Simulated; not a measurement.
# TiPd (Pm-3m): from the cell to its phonons

How does TiPd (Pm-3m) vibrate, and is this structure a minimum?

Program: an electronic-structure code. Level of theory: DFT PBEsol, scalar-relativistic, plane waves, PAW; PAW set soft_1. Results are calculated unless marked as measured.

### Step 1. The structure

It takes space group Pm-3m (No. 221, cubic). The conventional cell has a = 3.180 Å, b = 3.180 Å, c = 3.180 Å, α = 90.00°, β = 90.00°, γ = 90.00°. Nearest to Ti lie 8 Pd at 2.75 Å. Nearest to Pd lie 8 Ti at 2.75 Å. Farther neighbours are not listed.

As a file:

```cif
data_structure
_symmetry_space_group_name_H-M 'P 1'
_symmetry_Int_Tables_number 1
_cell_length_a 3.1800
_cell_length_b 3.1800
_cell_length_c 3.1800
_cell_angle_alpha 90.000
_cell_angle_beta 90.000
_cell_angle_gamma 90.000
_cell_volume 32.16
loop_
_atom_site_label
_atom_site_type_symbol
_atom_site_fract_x
_atom_site_fract_y
_atom_site_fract_z
_atom_site_occupancy
Ti1 Ti 0.50000 0.50000 0.50000 1
Pd2 Pd 0.00000 0.00000 0.00000 1
```

### Step 2. Bringing the structure to rest

The cell and atoms are relaxed, since residual forces and stress would shift the frequencies.

input.yaml

```yaml
crystal:
  lattice:
    - [3.18, 0.0, 0.0]
    - [0.0, 3.18, 0.0]
    - [0.0, 0.0, 3.18]
  atoms:
    - { symbol: Ti, position: [0.5, 0.5, 0.5] }
    - { symbol: Pd, position: [0.0, 0.0, 0.0] }
kpoints:
  mp_grid: { grid: [14, 14, 14] }
hamiltonian:
  xc: pbesol
  pseudopotentials: { kind: paw, paw: { folder: soft_1 }, xc_functional: pbe }
scf:
  occupations: { method: gaussian, width: 0.1 }
output:
  forces: true
  stress: true
  eigenvalues: true
relax:
  adjacent_minimum: "off"
  f_tol: 0.005
  max_steps: 80
  cell: { stress_tol: 0.05 }
```

The run is started by

```bash
dft run input.yaml --threads 4 --pin off --max-ram 10240MiB --backend cpu --events-out ev --progress --plain --runs-dir out
```

Numbers of over 12 decimals in the logs are rounded to 6 here.

The program printed:

```text
Engine: dft, aarch64-unknown-linux-gnu
Pseudopotentials: kind: paw
Pseudopotential: Ti, paw, valence charge 12, recommended cutoff 420 eV (normal), soft_1/Ti.paw
Pseudopotential: Pd, paw, valence charge 18, recommended cutoff 420 eV (normal), soft_1/Pd.paw
Functional definition: PBEsol
  exchange = pbesol_x
  correlation = pbesol_c
Crystal: 2 atoms, lattice volume = 32.157 Å³
Basis set: ecut = 420 eV, 619 PW (Γ), exchange–correlation on 48×48×48 points (8 copies of the dense FFT grid, shifted against one another)
Bands: 19, of which v1, the nominal top of the filled ones, is band 15 counted from 1 (14 counted from 0)
Symmetry: 48 space group operations
Space group: Pm-3m (ITA 221), of the structure as read, at distance tolerance 3.2e-5 Å
k-points: 120 of 2744
Non-local potential: Ti, projectors of the file, l = 0: 3, l = 1: 2, l = 2: 3, l = 3: 1
Non-local potential: Pd, projectors of the file, l = 0: 2, l = 1: 2, l = 2: 2, l = 3: 1
PAW form: soft (Blöchl's): semilocal exchange-correlation on the pseudo side does not see the compensation charge
PAW frozen core: Ti, regenerated for the run's functional, and the local potential with it (the file was generated under x = pbe(κ = 0.804, μ = 0.219515), c = pbe(β = 0.066725))
PAW frozen core: Pd, regenerated for the run's functional, and the local potential with it (the file was generated under x = pbe(κ = 0.804, μ = 0.219515), c = pbe(β = 0.066725))
PAW one-centre angular grid: Ti, 590 points (default); XC on 64 Gauss nodes
PAW one-centre angular grid: Pd, 590 points (default); XC on 64 Gauss nodes
Initial density: superposition of atomic densities (chi_scale 0.1, normalization cell, long waves kept (reshape's long-wave potential 0.00 eV rms))
Initial wavefunctions: pseudopotential atomic-orbital guess
Functional: x = pbesol(κ = 0.804, μ = 0.123457), c = pbesol(β = 0.046)
SCF iter   1: F=—  HF=-9396.697927 eV  |F-HF|=—  |Δ(HF+E_count)|=         —  Δρ=6.43e-1  dr2=2.26e2  ethr=3.10e-3  ⟨swp⟩=4.7  Hψ=9347  notcnv=0
preconditioner: auto → none  [metal: Δε(μ)=0.004 eV  Ē_g=3.808 eV  σ=0.100 eV  W_gap=0.02  n_scr=6 (ndim 8)  ℏωp=24.5 eV  f_vac=0.000  D(μ)=6.85/eV (n_scr^D=122)  sad-step TF]
SCF iter   2: F=—  HF=-9389.763755 eV  |F-HF|=—  |Δ(HF+E_count)|=    6.93e0  Δρ=5.27e-1  dr2=1.54e2  ethr=3.10e-3  ⟨swp⟩=2.5  Hψ=5593  notcnv=0
SCF iter   3: F=—  HF=-9382.317076 eV  |F-HF|=—  |Δ(HF+E_count)|=    7.45e0  Δρ=1.06e-1  dr2=4.01e0  ethr=3.10e-3  ⟨swp⟩=3.2  Hψ=6216  notcnv=0
SCF iter   4: F=—  HF=-9381.568762 eV  |F-HF|=—  |Δ(HF+E_count)|=   7.48e-1  Δρ=3.14e-2  dr2=2.35e-1  ethr=3.10e-3  ⟨swp⟩=2.1  Hψ=5272  notcnv=0
SCF iter   5: F=—  HF=-9381.587973 eV  |F-HF|=—  |Δ(HF+E_count)|=   1.92e-2  Δρ=3.07e-2  dr2=2.69e-1  ethr=7.83e-4  ⟨swp⟩=2.0  Hψ=4960  notcnv=0  defer=1
SCF iter   6: F=—  HF=-9381.542768 eV  |F-HF|=—  |Δ(HF+E_count)|=   4.52e-2  Δρ=9.10e-3  dr2=3.40e-2  ethr=7.83e-4  ⟨swp⟩=2.2  Hψ=3766  notcnv=0  defer=1
SCF iter   7: F=—  HF=-9381.539097 eV  |F-HF|=—  |Δ(HF+E_count)|=   3.67e-3  Δρ=3.26e-3  dr2=5.49e-3  ethr=1.13e-4  ⟨swp⟩=1.0  Hψ=2640  notcnv=0  defer=1
SCF iter   8: F=—  HF=-9381.538503 eV  |F-HF|=—  |Δ(HF+E_count)|=   5.94e-4  Δρ=8.89e-4  dr2=4.39e-4  ethr=1.83e-5  ⟨swp⟩=1.5  Hψ=2466  notcnv=0  defer=1
SCF iter   9: F=—  HF=-9381.538449 eV  |F-HF|=—  |Δ(HF+E_count)|=   5.39e-5  Δρ=1.34e-4  dr2=9.97e-6  ethr=1.46e-6  ⟨swp⟩=1.6  Hψ=2503  notcnv=0  defer=1
SCF iter  10: F=—  HF=-9381.538450 eV  |F-HF|=—  |Δ(HF+E_count)|=   1.84e-6  Δρ=3.27e-6  dr2=2.51e-9  ethr=3.33e-10  ⟨swp⟩=3.7  Hψ=10083  notcnv=0
SCF iter  11: F=-9381.538450 eV  HF=-9381.538450 eV  |F-HF|=2.73e-11  |Δ(HF+E_count)|=  2.51e-10  Δρ=4.36e-7  dr2=4.77e-11  ethr=8.37e-12  ⟨swp⟩=1.8  Hψ=6189  notcnv=0
SCF 1 converged in 11 iterations: F = -9381.538450 eV  dr2 = 4.77e-11
  greatest PAW one-centre occupation: 0.999 electrons in one spin orbital (limit 2), on the Pd atom at site 1 (counted from 0), in its partial waves of l = 0
relax step   1: F+E_penalty+E_count = -9381.53845045 eV  Δ(F+E_penalty+E_count) = +0.000e0 eV  max|allowed force component| = 2.531e-30 eV/Å  Δτ_max = 0.0000 Å  P = -7.029 GPa  Ω = 32.157 Å³  (11 SCF iters, dr2 threshold 1.00e-7 eV, accepted)
Crystal: 2 atoms, lattice volume = 29.253 Å³
Basis set: ecut = 420 eV, 587 PW (Γ), exchange–correlation on 48×48×48 points (8 copies of the dense FFT grid, shifted against one another)
Initial density: handed on by an earlier stage of this run
Initial wavefunctions: those handed on with the density
iter 1 solved again at ethr=2.64e-3 eV; its pass at ethr=3.10e-3 eV (dr2=7.93e-1 eV) is discarded
SCF iter   1: F=—  HF=-9381.630677 eV  |F-HF|=—  |Δ(HF+E_count)|=         —  Δρ=3.97e-2  dr2=7.92e-1  ethr=2.64e-3  ⟨swp⟩=1.0  Hψ=12679  notcnv=0
preconditioner: auto → none  [metal: Δε(μ)=0.017 eV  Ē_g=4.747 eV  σ=0.100 eV  W_gap=0.09  n_scr=6 (ndim 8)  ℏωp=25.7 eV  f_vac=0.000  D(μ)=3.38/eV (n_scr^D=56)]
SCF iter   2: F=—  HF=-9381.548783 eV  |F-HF|=—  |Δ(HF+E_count)|=   8.19e-2  Δρ=1.50e-2  dr2=1.15e-1  ethr=2.64e-3  ⟨swp⟩=1.9  Hψ=2573  notcnv=0
SCF iter   3: F=—  HF=-9381.533246 eV  |F-HF|=—  |Δ(HF+E_count)|=   1.55e-2  Δρ=4.40e-3  dr2=9.06e-3  ethr=3.84e-4  ⟨swp⟩=2.0  Hψ=3434  notcnv=0  defer=1
SCF iter   4: F=—  HF=-9381.532033 eV  |F-HF|=—  |Δ(HF+E_count)|=   1.21e-3  Δρ=5.09e-4  dr2=7.26e-5  ethr=3.02e-5  ⟨swp⟩=1.9  Hψ=2810  notcnv=0  defer=1
SCF iter   5: F=—  HF=-9381.532038 eV  |F-HF|=—  |Δ(HF+E_count)|=   4.63e-6  Δρ=1.31e-4  dr2=8.22e-6  ethr=2.42e-7  ⟨swp⟩=1.9  Hψ=2819  notcnv=0  defer=1
SCF iter   6: F=—  HF=-9381.532037 eV  |F-HF|=—  |Δ(HF+E_count)|=   1.08e-6  Δρ=2.88e-5  dr2=3.96e-7  ethr=2.74e-8  ⟨swp⟩=1.6  Hψ=2408  notcnv=0  defer=1
SCF iter   7: F=-9381.532037 eV  HF=-9381.532037 eV  |F-HF|=1.20e-9  |Δ(HF+E_count)|=   5.41e-8  Δρ=1.76e-6  dr2=1.41e-9  ethr=6.67e-10  ⟨swp⟩=3.3  Hψ=6387  notcnv=0
SCF 2 converged in 7 iterations: F = -9381.532037 eV  dr2 = 1.41e-9
relax step   2: F+E_penalty+E_count = -9381.53203687 eV  Δ(F+E_penalty+E_count) = +6.414e-3 eV  max|allowed force component| = 6.442e-30 eV/Å  Δτ_max = 0.0000 Å  P = +9.227 GPa  Ω = 29.253 Å³  energy of the carried Pulay correction = +7.544e-4 eV  (7 SCF iters, dr2 threshold 2.00e-7 eV, rejected (line search))
Crystal: 2 atoms, lattice volume = 30.834 Å³
iter 1 solved again at ethr=8.54e-4 eV; its pass at ethr=3.10e-3 eV (dr2=2.56e-1 eV) is discarded
SCF iter   1: F=—  HF=-9381.605816 eV  |F-HF|=—  |Δ(HF+E_count)|=         —  Δρ=2.17e-2  dr2=2.57e-1  ethr=8.54e-4  ⟨swp⟩=1.0  Hψ=11765  notcnv=0
preconditioner: auto → none  [metal: Δε(μ)=0.007 eV  Ē_g=4.958 eV  σ=0.100 eV  W_gap=0.04  n_scr=6 (ndim 8)  ℏωp=25.0 eV  f_vac=0.000  D(μ)=3.69/eV (n_scr^D=56)]
SCF iter   2: F=—  HF=-9381.575234 eV  |F-HF|=—  |Δ(HF+E_count)|=   3.06e-2  Δρ=6.73e-3  dr2=2.34e-2  ethr=8.54e-4  ⟨swp⟩=1.9  Hψ=2701  notcnv=0
SCF iter   3: F=—  HF=-9381.571752 eV  |F-HF|=—  |Δ(HF+E_count)|=   3.48e-3  Δρ=1.67e-3  dr2=1.44e-3  ethr=7.80e-5  ⟨swp⟩=1.8  Hψ=3014  notcnv=0
SCF iter   4: F=—  HF=-9381.571578 eV  |F-HF|=—  |Δ(HF+E_count)|=   1.74e-4  Δρ=2.94e-4  dr2=1.20e-5  ethr=4.79e-6  ⟨swp⟩=2.0  Hψ=2762  notcnv=0
SCF iter   5: F=—  HF=-9381.571579 eV  |F-HF|=—  |Δ(HF+E_count)|=   1.18e-6  Δρ=4.45e-5  dr2=7.59e-7  ethr=3.99e-8  ⟨swp⟩=2.5  Hψ=3775  notcnv=0
SCF iter   6: F=—  HF=-9381.571580 eV  |F-HF|=—  |Δ(HF+E_count)|=   7.47e-7  Δρ=4.71e-6  dr2=9.90e-9  ethr=2.53e-9  ⟨swp⟩=1.7  Hψ=2540  notcnv=0
SCF iter   7: F=—  HF=-9381.571580 eV  |F-HF|=—  |Δ(HF+E_count)|=  4.11e-10  Δρ=5.35e-7  dr2=5.48e-11  ethr=3.30e-11  ⟨swp⟩=1.9  Hψ=2743  notcnv=0
SCF iter   8: F=-9381.571580 eV  HF=-9381.571580 eV  |F-HF|=1.82e-12  |Δ(HF+E_count)|=  7.28e-12  Δρ=6.25e-8  dr2=9.08e-13  ethr=1.00e-12  ⟨swp⟩=5.0  Hψ=8893  notcnv=0
SCF 3 converged in 8 iterations: F = -9381.571580 eV  dr2 = 9.08e-13
relax step   3: F+E_penalty+E_count = -9381.57157964 eV  Δ(F+E_penalty+E_count) = -3.313e-2 eV  max|allowed force component| = 3.681e-30 eV/Å  Δτ_max = 0.0000 Å  P = -0.658 GPa  Ω = 30.834 Å³  energy of the carried Pulay correction = +3.352e-4 eV  (8 SCF iters, accepted)
[...]
relax step   4: F+E_penalty+E_count = -9381.57185966 eV  Δ(F+E_penalty+E_count) = -2.800e-4 eV  max|allowed force component| = 4.930e-30 eV/Å  Δτ_max = 0.0000 Å  P = +0.056 GPa  Ω = 30.703 Å³  energy of the carried Pulay correction = +3.690e-4 eV  (6 SCF iters, dr2 threshold 2.00e-7 eV, accepted)
[...]
relax step   5: F+E_penalty+E_count = -9381.57185879 eV  Δ(F+E_penalty+E_count) = +8.730e-7 eV  max|allowed force component| = 5.601e-29 eV/Å  Δτ_max = 0.0000 Å  P = -0.000 GPa  Ω = 30.714 Å³  energy of the carried Pulay correction = +3.664e-4 eV  (6 SCF iters, dr2 threshold 7.91e-9 eV, accepted)
Initial wavefunctions: pseudopotential atomic-orbital guess (no wavefunctions were taken with the density)
iter 1 solved again at ethr=4.68e-9 eV; its pass at ethr=3.10e-3 eV (dr2=1.40e-6 eV) is discarded
SCF iter   1: F=—  HF=-9381.571389 eV  |F-HF|=—  |Δ(HF+E_count)|=         —  Δρ=7.16e-5  dr2=2.73e-7  ethr=4.68e-9  ⟨swp⟩=2.8  Hψ=15701  notcnv=0
preconditioner: auto → none  [metal: Δε(μ)=0.010 eV  Ē_g=4.779 eV  σ=0.100 eV  W_gap=0.05  n_scr=6 (ndim 8)  ℏωp=25.1 eV  f_vac=0.000  D(μ)=3.76/eV (n_scr^D=56)]
SCF iter   2: F=—  HF=-9381.571393 eV  |F-HF|=—  |Δ(HF+E_count)|=   4.56e-6  Δρ=3.31e-5  dr2=6.75e-8  ethr=9.10e-10  ⟨swp⟩=2.0  Hψ=4076  notcnv=0
SCF iter   3: F=—  HF=-9381.571393 eV  |F-HF|=—  |Δ(HF+E_count)|=   6.42e-8  Δρ=8.59e-6  dr2=1.22e-8  ethr=2.25e-10  ⟨swp⟩=2.0  Hψ=3053  notcnv=0
SCF iter   4: F=—  HF=-9381.571393 eV  |F-HF|=—  |Δ(HF+E_count)|=  1.09e-11  Δρ=1.18e-6  dr2=1.45e-10  ethr=4.08e-11  ⟨swp⟩=2.3  Hψ=3811  notcnv=0
iter 5 did not close the SCF: its close was put off for the readings that it lacked (scf_convergence_deferred on its scf_iter line)
SCF iter   5: F=-9381.571393 eV  HF=-9381.571393 eV  |F-HF|=3.64e-12  |Δ(HF+E_count)|=  1.26e-10  Δρ=5.53e-8  dr2=6.34e-13  ethr=1.00e-12  ⟨swp⟩=1.0  Hψ=2280  notcnv=0
SCF iter   6: F=-9381.571393 eV  HF=-9381.571393 eV  |F-HF|=1.82e-12  |Δ(HF+E_count)|=    0.00e0  Δρ=1.58e-8  dr2=4.74e-14  ethr=1.00e-12  ⟨swp⟩=3.1  Hψ=8610  notcnv=0
SCF 6 converged in 6 iterations: F = -9381.571393 eV  dr2 = 4.74e-14
relax step   6: F+E_penalty+E_count = -9381.57139332 eV  Δ(F+E_penalty+E_count) = +4.655e-4 eV  max|allowed force component| = 2.222e-29 eV/Å  Δτ_max = 0.0000 Å  P = +0.020 GPa  Ω = 30.714 Å³  stress off target by 1.98e-2 GPa  SCF on the basis re-selected at this cell (its energy is not comparable with the rows above)  (6 SCF iters)
basis re-selected at this cell: Δ(F+E_penalty+E_count) = +4.655e-4 eV, ΔP = +0.020 GPa vs the last step (what re-selecting the basis moved, of the pressure what is left beyond the Pulay correction that the steps carried, after the strain that the cell walked since its last selection, with what the two solves' SCF thresholds leave and, on support functions, any second-order correction that the steps lacked; it is no m [...]
SCF converged after 6 iterations
Free energy (F): -9381.571393 eV
Harris-Foulkes:  -9381.571393 eV  (|F-HF|=1.82e-12)
Internal energy: -9381.552588 eV  (E = F + TS)
E sigma→0 (E₀):  -9381.561990 eV
Entropy (-TS):   -0.018806 eV (-9.403 meV/atom)
Fermi energy:    17.658187 eV
--- Per-component energies (eV) ---
  E_band       = -310.118065
  E_kinetic    = 729.727619
  E_local      = -2805.839853  (includes V_loc(G=0)·N_el)
  E_nonlocal   = 431.585420
  E_hartree    = 1127.050508
  E_xc         = -254.277046
  E_vxc        = -321.505587  (∫ρ·V_xc dr)
  E_paw        = -4760.995980  (= ΣΔE_a)
  E_vpaw       = -598.186843  (= ΣTr[D̂ρ^β])
  E_aug_tail   = 0.000150  (compensation charges beyond the density's cutoff)
  E_ewald      = -3849.245315
  E_core_change = 0.441910  (= ΣΔE_core)
  E_smearing   = -0.018806  (= −TS)
  E_closure    = 0.000000  (closes the sum)
  Σ components = -9381.571393   (vs F -9381.571393, Δ=0.00e0)
--- Forces (eV/Å), atoms counted from 1 ---
  atom   1  Ti    -0.00000000     0.00000000    -0.00000000
  atom   2  Pd    -0.00000000     0.00000000     0.00000000
  max |Σ_I F_I| component: 4.81e-29 eV/Å
--- Stress (GPa, compression-positive) ---
        0.019784       0.000000      -0.000000
        0.000000       0.019784       0.000000
       -0.000000       0.000000       0.019784
  P = ⅓ Tr σ = 0.0198 GPa (0.198 kbar)
--- Band table (eV; the first three rows and the last of 120) ---
  k-point 0: bands = [... 11 lower, 14.4900, 14.4900, 14.4900, 18.1269, 18.1269, 19.9189, 19.9189, 19.9189]
  k-point 1: bands = [... 11 lower, 14.4731, 14.4731, 14.5086, 18.0664, 18.1489, 19.7814, 19.7814, 19.8883]
  k-point 2: bands = [... 11 lower, 14.4264, 14.4264, 14.5616, 17.8933, 18.2022, 19.4372, 19.4372, 19.8018]
  k-point 119: bands = [... 11 lower, 15.6990, 15.6990, 15.8414, 15.8414, 15.8414, 20.1223, 20.1223, 24.7022]
--- Relaxed structure (5 steps of the walk, 4 accepted, 1 SCFs on fresh bases) ---
  F+E_penalty+E_count = -9381.57139332 eV   max|allowed force component| = 2.222e-29 eV/Å   (the final SCF, on the basis selected at the relaxed cell)
  cell:  # Å, volume = 30.7137 Å³
    - [3.131679, 0, 0]
    - [0, 3.131679, 0]
    - [0, 0, 3.131679]
  atoms:
    - { symbol: Ti, position: [0.500000, 0.500000, 0.500000] }
    - { symbol: Pd, position: [0, 0, 0] }
```

The job ended after 7.5 s (4 threads of Arm Neoverse V1, shared host; peak memory 0.39 GiB).

The steps of the relaxation:

```tsv
step	energy less that of the first step (eV)	largest force component (eV/Å)	pressure (GPa)	volume (Å³)
1	0.0000	0.0000	-7.03	32.16
2	0.0064	0.0000	9.23	29.25
3	-0.0331	0.0000	-0.66	30.83
4	-0.0334	0.0000	0.06	30.70
5	-0.0334	0.0000	0.00	30.71
6*	-0.0329	0.0000	0.02	30.71
```

Relaxation steps marked * repeat the geometry before them on a plane-wave basis chosen anew for their cell, so energy and pressure can jump there. Relaxation step 2 was tried and not accepted.

Forces are held to the 48 operations that the run works with; a distortion that breaks them can't arise in this run.

```tsv
conventional cell, symmetrised	before	after	change
a (Å)	3.180	3.132	-1.5 %
b (Å)	3.180	3.132	-1.5 %
c (Å)	3.180	3.132	-1.5 %
volume (Å³/atom)	16.08	15.36	-4.5 %
```

The relaxed structure:

```
Ti Pd
1.0
     3.13168    0.00000    0.00000
     0.00000    3.13168    0.00000
     0.00000    0.00000    3.13168
Ti Pd
1 1
Direct
  0.50000 0.50000 0.50000
  0.00000 0.00000 0.00000
```

Numbers from this step:

| Property | Result |
| --- | --- |
| pressure | 0.01978 GPa |
| volume per atom | 15.36 Å³ |
| gap on the k-mesh | 0 eV |

In this step the volume went from 16.08 to 15.36 Å³/atom.

### Step 3. Relaxing to small forces for the phonons

Phonons need a cell at rest on their own settings, so the relaxation is repeated with tight tolerances on forces and stress on the k mesh and occupations of the first response run.

input.yaml, the sections that differ from step 2:

```yaml
crystal:
  lattice:
    - [3.131679448, 0.0, 0.0]
    - [0.0, 3.131679448, 0.0]
    - [0.0, 0.0, 3.131679448]
  atoms:
    - { symbol: Ti, position: [0.5, 0.5, 0.5] }
    - { symbol: Pd, position: [0.0, 0.0, 0.0] }
kpoints:
  mp_grid: { grid: [16, 16, 16] }
scf:
  occupations: { method: methfessel_paxton, width: 0.2 }
relax:
  adjacent_minimum: "off"
  f_tol: 0.001
  max_steps: 60
  cell: { stress_tol: 0.01 }
# hamiltonian, output: as in step 2
```

The program printed:

```text
[...]
Crystal: 2 atoms, lattice volume = 30.714 Å³
Basis set: ecut = 420 eV, 619 PW (Γ), exchange–correlation on 48×48×48 points (8 copies of the dense FFT grid, shifted against one another)
Bands: 19, of which v1, the nominal top of the filled ones, is band 15 counted from 1 (14 counted from 0)
Symmetry: 48 space group operations
[...]
k-points: 165 of 4096
[...]
k-point 164: bands = [... 11 lower, 15.7014, 15.7014, 15.8320, 15.8320, 15.8320, 20.1053, 20.1053, 24.6982]
--- Relaxed structure (3 steps of the walk, 3 accepted, 1 SCFs on fresh bases) ---
[...]
cell:  # Å, volume = 30.7209 Å³
    - [3.131926, 0, 0]
    - [0, 3.131926, 0]
    - [0, 0, 3.131926]
  atoms:
    - { symbol: Ti, position: [0.5, 0.5, 0.5] }
    - { symbol: Pd, position: [0, 0, 0] }
[key lines of the parts left out:]
SCF converged after 4 iterations
Free energy (F): -9381.565627 eV
Fermi energy:    17.646559 eV
P = ⅓ Tr σ = -0.0002 GPa (-0.002 kbar)
```

Run time: 6.2 s. Hardware: 4 threads; peak memory 0.41 GiB.

Little changed from the start: no atom moved by 0.005 Å and no cell edge by 0.1 %.

Numbers from this step:

- pressure: -1.88e-4 GPa

The forces vanish by symmetry and the pressure is 0.000 GPa, within the tolerances set. The cell now holds 15.36 Å³/atom.

(Continued in part 2 of 2.)

[Logs are printed without paths, hosts, clocks, repeated set-up lines and the standing remarks that a program may print on its own settings, such as how far it seeks lower states.]

[Hosts, paths, dates, database ids (printed as entryN), source tags and the programs' standing remarks are cut or masked in the printed files.]
